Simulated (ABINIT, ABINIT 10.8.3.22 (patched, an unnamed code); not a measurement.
**Ca2Ge (Fm-3m): bands and cutoff in G0W0 with ABINIT**

Aim: raise bands and screening cutoff together for Ca2Ge (Fm-3m) and follow gap and time.

Main program and level: ABINIT 10.8.3.22 (patched build); LDA and many-body steps on it, plane waves.

This is a report of a sequence of runs, with most program output left out.

### Step 1. The starting structure

The structure is cubic, space group Fm-3m (No. 225). The conventional cell has a = 7.187 Å, b = 7.187 Å, c = 7.187 Å, α = 90.00°, β = 90.00°, γ = 90.00°. Nearest to Ca lie 4 Ge at 3.11 Å. Ge has 8 Ca at 3.11 Å nearest. Farther neighbours are not listed.

Coordinates:

```cif
data_structure
_symmetry_space_group_name_H-M 'P 1'
_symmetry_Int_Tables_number 1
_cell_length_a 5.0823
_cell_length_b 5.0823
_cell_length_c 5.0823
_cell_angle_alpha 60.000
_cell_angle_beta 60.000
_cell_angle_gamma 60.000
_cell_volume 92.82
loop_
_atom_site_label
_atom_site_type_symbol
_atom_site_fract_x
_atom_site_fract_y
_atom_site_fract_z
_atom_site_occupancy
Ca1 Ca 0.75000 0.75000 0.75000 1
Ca2 Ca 0.25000 0.25000 0.25000 1
Ge3 Ge 0.00000 0.00000 0.00000 1
```

The cell and positions are those that the Materials Project relaxed with its own functionals (PBE, PBE+U or r2SCAN), kept fixed.

### Step 2. Empty states on the mesh, 2×2×2 mesh, 183 bands

This step: ABINIT 10.8.3.22 (patched build); DFT, LDA, plane waves, norm-conserving pseudopotentials.

The sums over transitions need many empty states on a uniform mesh; this step solves for them.

Contents of run.abi:

```
acell 3*1.0 Angstrom
rprim 
  -0.000000000000 3.593705330000 3.593705330000
  3.593705330000 -0.000000000000 3.593705330000
  3.593705330000 3.593705330000 -0.000000000000
ntypat 2
znucl 20 32
natom 3
typat 1 1 2
xred 
  0.750000000000 0.750000000000 0.750000000000
  0.250000000000 0.250000000000 0.250000000000
  0.000000000000 0.000000000000 0.000000000000
pp_dirpath "pseudos"
pseudos "Ca.upf, Ge.upf"
ecut 35
ngkpt 2 2 2
nshiftk 1
shiftk 0 0 0
kptopt 1
chksymbreak 0
iscf -2
irdden 1
istwfk *1
nband 183
nbdbuf 16
tolwfr 1e-09
nstep 60
prtvol 0
indata_prefix "in"
outdata_prefix "out"
tmpdata_prefix "tmp"
```

The run is started by

```bash
> abinit run.abi > log
```

Wall time 2.3 min (1 MPI rank of Arm Neoverse V1, shared host); peak memory 0.15 GiB.

Numbers from this step:

* gap: 0.5483 eV
* k of the valence top: 0.5, 0.5, 0
* k of the conduction bottom: 0.5, 0.5, 0
* least direct gap: 0.5483 eV
* k points computed: 3
* lowest point of the top converged band, above the valence top: 69.6606 eV

On this mesh the gap is 0.548 eV.

The density comes from a self-consistent run that is not shown.

### Step 3. Screening, 2×2×2 mesh, 35 bands, screening to 62.6 eV

The RPA dielectric matrix is built and inverted for each q.

This step: RPA screening on LDA, plane waves, norm-conserving pseudopotentials.

Changes to run.abi since step 2:

```diff
@@ -21,10 +21,11 @@
 chksymbreak 0
-iscf -2
-irdden 1
 istwfk *1
-nband 183
-nbdbuf 16
-tolwfr 1e-09
-nstep 60
-prtvol 0
+occopt 1
+irdwfk 1
+optdriver 3
+nband 35
+ecuteps 2.3
+inclvkb 2
+awtr 1
+symchi 1
 indata_prefix "in"
```

The run is started by

```bash
> abinit run.abi > log
```

Wall time 6.5 s (1 MPI rank); peak memory 0.24 GiB.

Numbers from this step:

```yaml
eps_infinity_with_local_fields_on_this_mesh_along_the_program_s_q_direction: 62.13
the_same_without_local_fields: 83.77
plasma_frequency: 22.47 eV
plane_waves_in_the_screening_matrix: 113
```

Local fields lower ε∞ by 26 %. On a Γ-centred mesh this coarse the value itself is usually too large, while a short band sum pulls it down.

### Step 4. 35 bands, 62.6 eV

The self-energy is evaluated for the states that the input lists, and the levels follow from it, in one-shot runs by the linearised quasiparticle equation.

This step: G0W0 on LDA, plane waves, norm-conserving pseudopotentials.

Changes to run.abi since step 3:

```diff
@@ -24,8 +24,17 @@
 irdwfk 1
-optdriver 3
+optdriver 4
 nband 35
+gwcalctyp 0
+ecutsigx 35
+symsigma 1
+nkptgw 2
+kptgw 
+  0.5000000000 0.5000000000 0.0000000000
+  0.0000000000 0.0000000000 0.0000000000
+bdgw 
+  16 19
+  15 20
 ecuteps 2.3
-inclvkb 2
-awtr 1
-symchi 1
+irdscr 1
+ppmodel 1
 indata_prefix "in"
```

The run is started by

```bash
> abinit run.abi > log
```

It took 5.3 s on 1 MPI rank; peak memory 0.29 GiB.

This step gave:

```
G0W0 gap on the points computed              : 1.136 eV
starting gap on the mesh                     : 0.5483 eV
k of the valence top                         : 0.5, 0.5, 0
k of the conduction bottom                   : 0.5, 0.5, 0
Z at the valence top                         : 0.78
Z at the conduction bottom                   : 0.793
least direct G0W0 gap on the computed points : 1.136 eV
```

The gap on the mesh goes from 0.55 eV to 1.14 eV, a correction of +0.59 eV.

### Step 5. Screening, 2×2×2 mesh, 78 bands, screening to 114.3 eV

This step: RPA screening on LDA, plane waves, norm-conserving pseudopotentials.

Changes to run.abi since step 4:

```diff
@@ -24,17 +24,8 @@
 irdwfk 1
-optdriver 4
-nband 35
-gwcalctyp 0
-ecutsigx 35
-symsigma 1
-nkptgw 2
-kptgw 
-  0.5000000000 0.5000000000 0.0000000000
-  0.0000000000 0.0000000000 0.0000000000
-bdgw 
-  16 19
-  15 20
-ecuteps 2.3
-irdscr 1
-ppmodel 1
+optdriver 3
+nband 78
+ecuteps 4.2
+inclvkb 2
+awtr 1
+symchi 1
 indata_prefix "in"
```

The run is started by

```bash
> abinit run.abi > log
```

Run time: 19 s. Hardware: 1 MPI rank; peak memory 0.29 GiB.

Numbers from this step:

- ε∞ with local fields, on this mesh, along the program's q direction: 63.31
- the same without local fields: 83.81
- plasma frequency: 22.47 eV
- plane waves in the screening matrix: 259

### Step 6. 78 bands, 114.3 eV

This step: G0W0 on LDA, plane waves, norm-conserving pseudopotentials.

Changes to run.abi since step 5:

```diff
@@ -24,8 +24,17 @@
 irdwfk 1
-optdriver 3
+optdriver 4
 nband 78
+gwcalctyp 0
+ecutsigx 35
+symsigma 1
+nkptgw 2
+kptgw 
+  0.5000000000 0.5000000000 0.0000000000
+  0.0000000000 0.0000000000 0.0000000000
+bdgw 
+  16 19
+  15 20
 ecuteps 4.2
-inclvkb 2
-awtr 1
-symchi 1
+irdscr 1
+ppmodel 1
 indata_prefix "in"
```

The run is started by

```bash
> abinit run.abi > log
```

The job ended after 13 s (1 MPI rank; peak memory 0.31 GiB).

This step gave:

```
G0W0 gap on the points computed              : 1.199 eV
starting gap on the mesh                     : 0.5483 eV
k of the valence top                         : 0.5, 0.5, 0
k of the conduction bottom                   : 0.5, 0.5, 0
Z at the valence top                         : 0.77
Z at the conduction bottom                   : 0.784
least direct G0W0 gap on the computed points : 1.199 eV
```

Against G0W0 in ABINIT (2×2×2 mesh, 35 bands, screening to 62.6 eV, Godby-Needs plasmon pole), the gap moves by +0.063 eV.

### Step 7. Screening, 2×2×2 mesh, 167 bands, screening to 176.9 eV

This step: RPA screening on LDA, plane waves, norm-conserving pseudopotentials.

Changes to run.abi since step 6:

```diff
@@ -24,17 +24,8 @@
 irdwfk 1
-optdriver 4
-nband 78
-gwcalctyp 0
-ecutsigx 35
-symsigma 1
-nkptgw 2
-kptgw 
-  0.5000000000 0.5000000000 0.0000000000
-  0.0000000000 0.0000000000 0.0000000000
-bdgw 
-  16 19
-  15 20
-ecuteps 4.2
-irdscr 1
-ppmodel 1
+optdriver 3
+nband 167
+ecuteps 6.5
+inclvkb 2
+awtr 1
+symchi 1
 indata_prefix "in"
```

The run is started by

```bash
> abinit run.abi > log
```

It took 60 s on 1 MPI rank; peak memory 0.64 GiB.

This step gave:

```yaml
eps_infinity_with_local_fields_on_this_mesh_along_the_program_s_q_direction: 63.41
the_same_without_local_fields: 83.82
plasma_frequency: 22.47 eV
plane_waves_in_the_screening_matrix: 531
```

### Step 8. 167 bands, 176.9 eV

This step: G0W0 on LDA, plane waves, norm-conserving pseudopotentials.

Changes to run.abi since step 7:

```diff
@@ -24,8 +24,17 @@
 irdwfk 1
-optdriver 3
+optdriver 4
 nband 167
+gwcalctyp 0
+ecutsigx 35
+symsigma 1
+nkptgw 2
+kptgw 
+  0.5000000000 0.5000000000 0.0000000000
+  0.0000000000 0.0000000000 0.0000000000
+bdgw 
+  16 19
+  15 20
 ecuteps 6.5
-inclvkb 2
-awtr 1
-symchi 1
+irdscr 1
+ppmodel 1
 indata_prefix "in"
```

The run is started by

```bash
> abinit run.abi > log
```

Wall time 79 s (1 MPI rank); peak memory 0.7 GiB.

This step gave:

```
G0W0 gap on the points computed              : 1.297 eV
starting gap on the mesh                     : 0.5483 eV
k of the valence top                         : 0.5, 0.5, 0
k of the conduction bottom                   : 0.5, 0.5, 0
least direct G0W0 gap on the computed points : 1.297 eV
```

Against G0W0 in ABINIT (2×2×2 mesh, 78 bands, screening to 114.3 eV, Godby-Needs plasmon pole), the gap moves by +0.098 eV.

### Step 9. Side by side

Times are wall times on 1 MPI rank of Arm Neoverse V1, shared host, good to a factor of about two. A run's time includes the screening step that it read.

| run | mesh | bands | screening cutoff (eV) | DFT gap (eV) | gap on the mesh (eV) | direct (eV) | ε∞ used | time |
| --- | --- | --- | --- | --- | --- | --- | --- | --- |
| 35 bands, 62.6 eV | 2×2×2 | 35 | 62.6 | 0.548 | 1.136 | 1.136 | 62.13 | 12 s |
| 78 bands, 114.3 eV | 2×2×2 | 78 | 114.3 | 0.548 | 1.199 | 1.199 | 63.31 | 32 s |
| 167 bands, 176.9 eV | 2×2×2 | 167 | 176.9 | 0.548 | 1.297 | 1.297 | 63.41 | 2.3 min |

### Step 10. What came out

- 35 bands, 62.6 eV: 1.136 eV
- 78 bands, 114.3 eV: 1.199 eV
- 167 bands, 176.9 eV: 1.297 eV
- known limits: not at the basis limit; exchange with frozen shells missing; mesh may overstate the screening; no spin-orbit coupling; coarse k mesh

What this shows: From the first rung to the last the gap moves by +0.16 eV for 12 times the time. The steps are not yet shrinking, so no limit is drawn. In the G0W0 runs levels were corrected at 2 k points alone, so a gap called «on the mesh» is the least over those, and an edge elsewhere would be missed. The 2×2×2 mesh is coarse for this cell, which bears on the long-range parts of exchange and screening. The norm-conserving file of at least one element keeps a d shell over frozen s and p shells of the same row. Exchange with those shells is missing from the self-energy, an error of 0.3 to 0.9 eV in cases checked, whose sign depends on which edge lies on those atoms. The RPA ε∞ on this mesh reaches over 25; with a narrow direct gap a coarse mesh can overstate it, and the correction is then too small. The many-body steps are scalar-relativistic: spin-orbit coupling is not in them.

[Paths, hosts, dates, memory and timing lines, banners, echoed tables and standing remarks are left out of the program output.]

[Logs are printed without paths, hosts, clocks, repeated set-up lines and the standing remarks that a program may print on its own settings, such as how far it seeks lower states.]

[Runs of the session that timed out or met a known fault of the program may be left out.]

[Hosts, paths, dates, database ids (printed as entryN), source tags and the programs' standing remarks are cut or masked in the printed files.]

[G0W0 gaps are taken among the corrected bands and points alone; a level outside them can change the order at an edge.]

[Where the unnamed code stands beside ABINIT at settings called matched, ABINIT's density can come from a denser mesh and the files from another edition; pairs whose starting gaps differed by over 0.03 eV were left out, so agreement reads better than it is.]
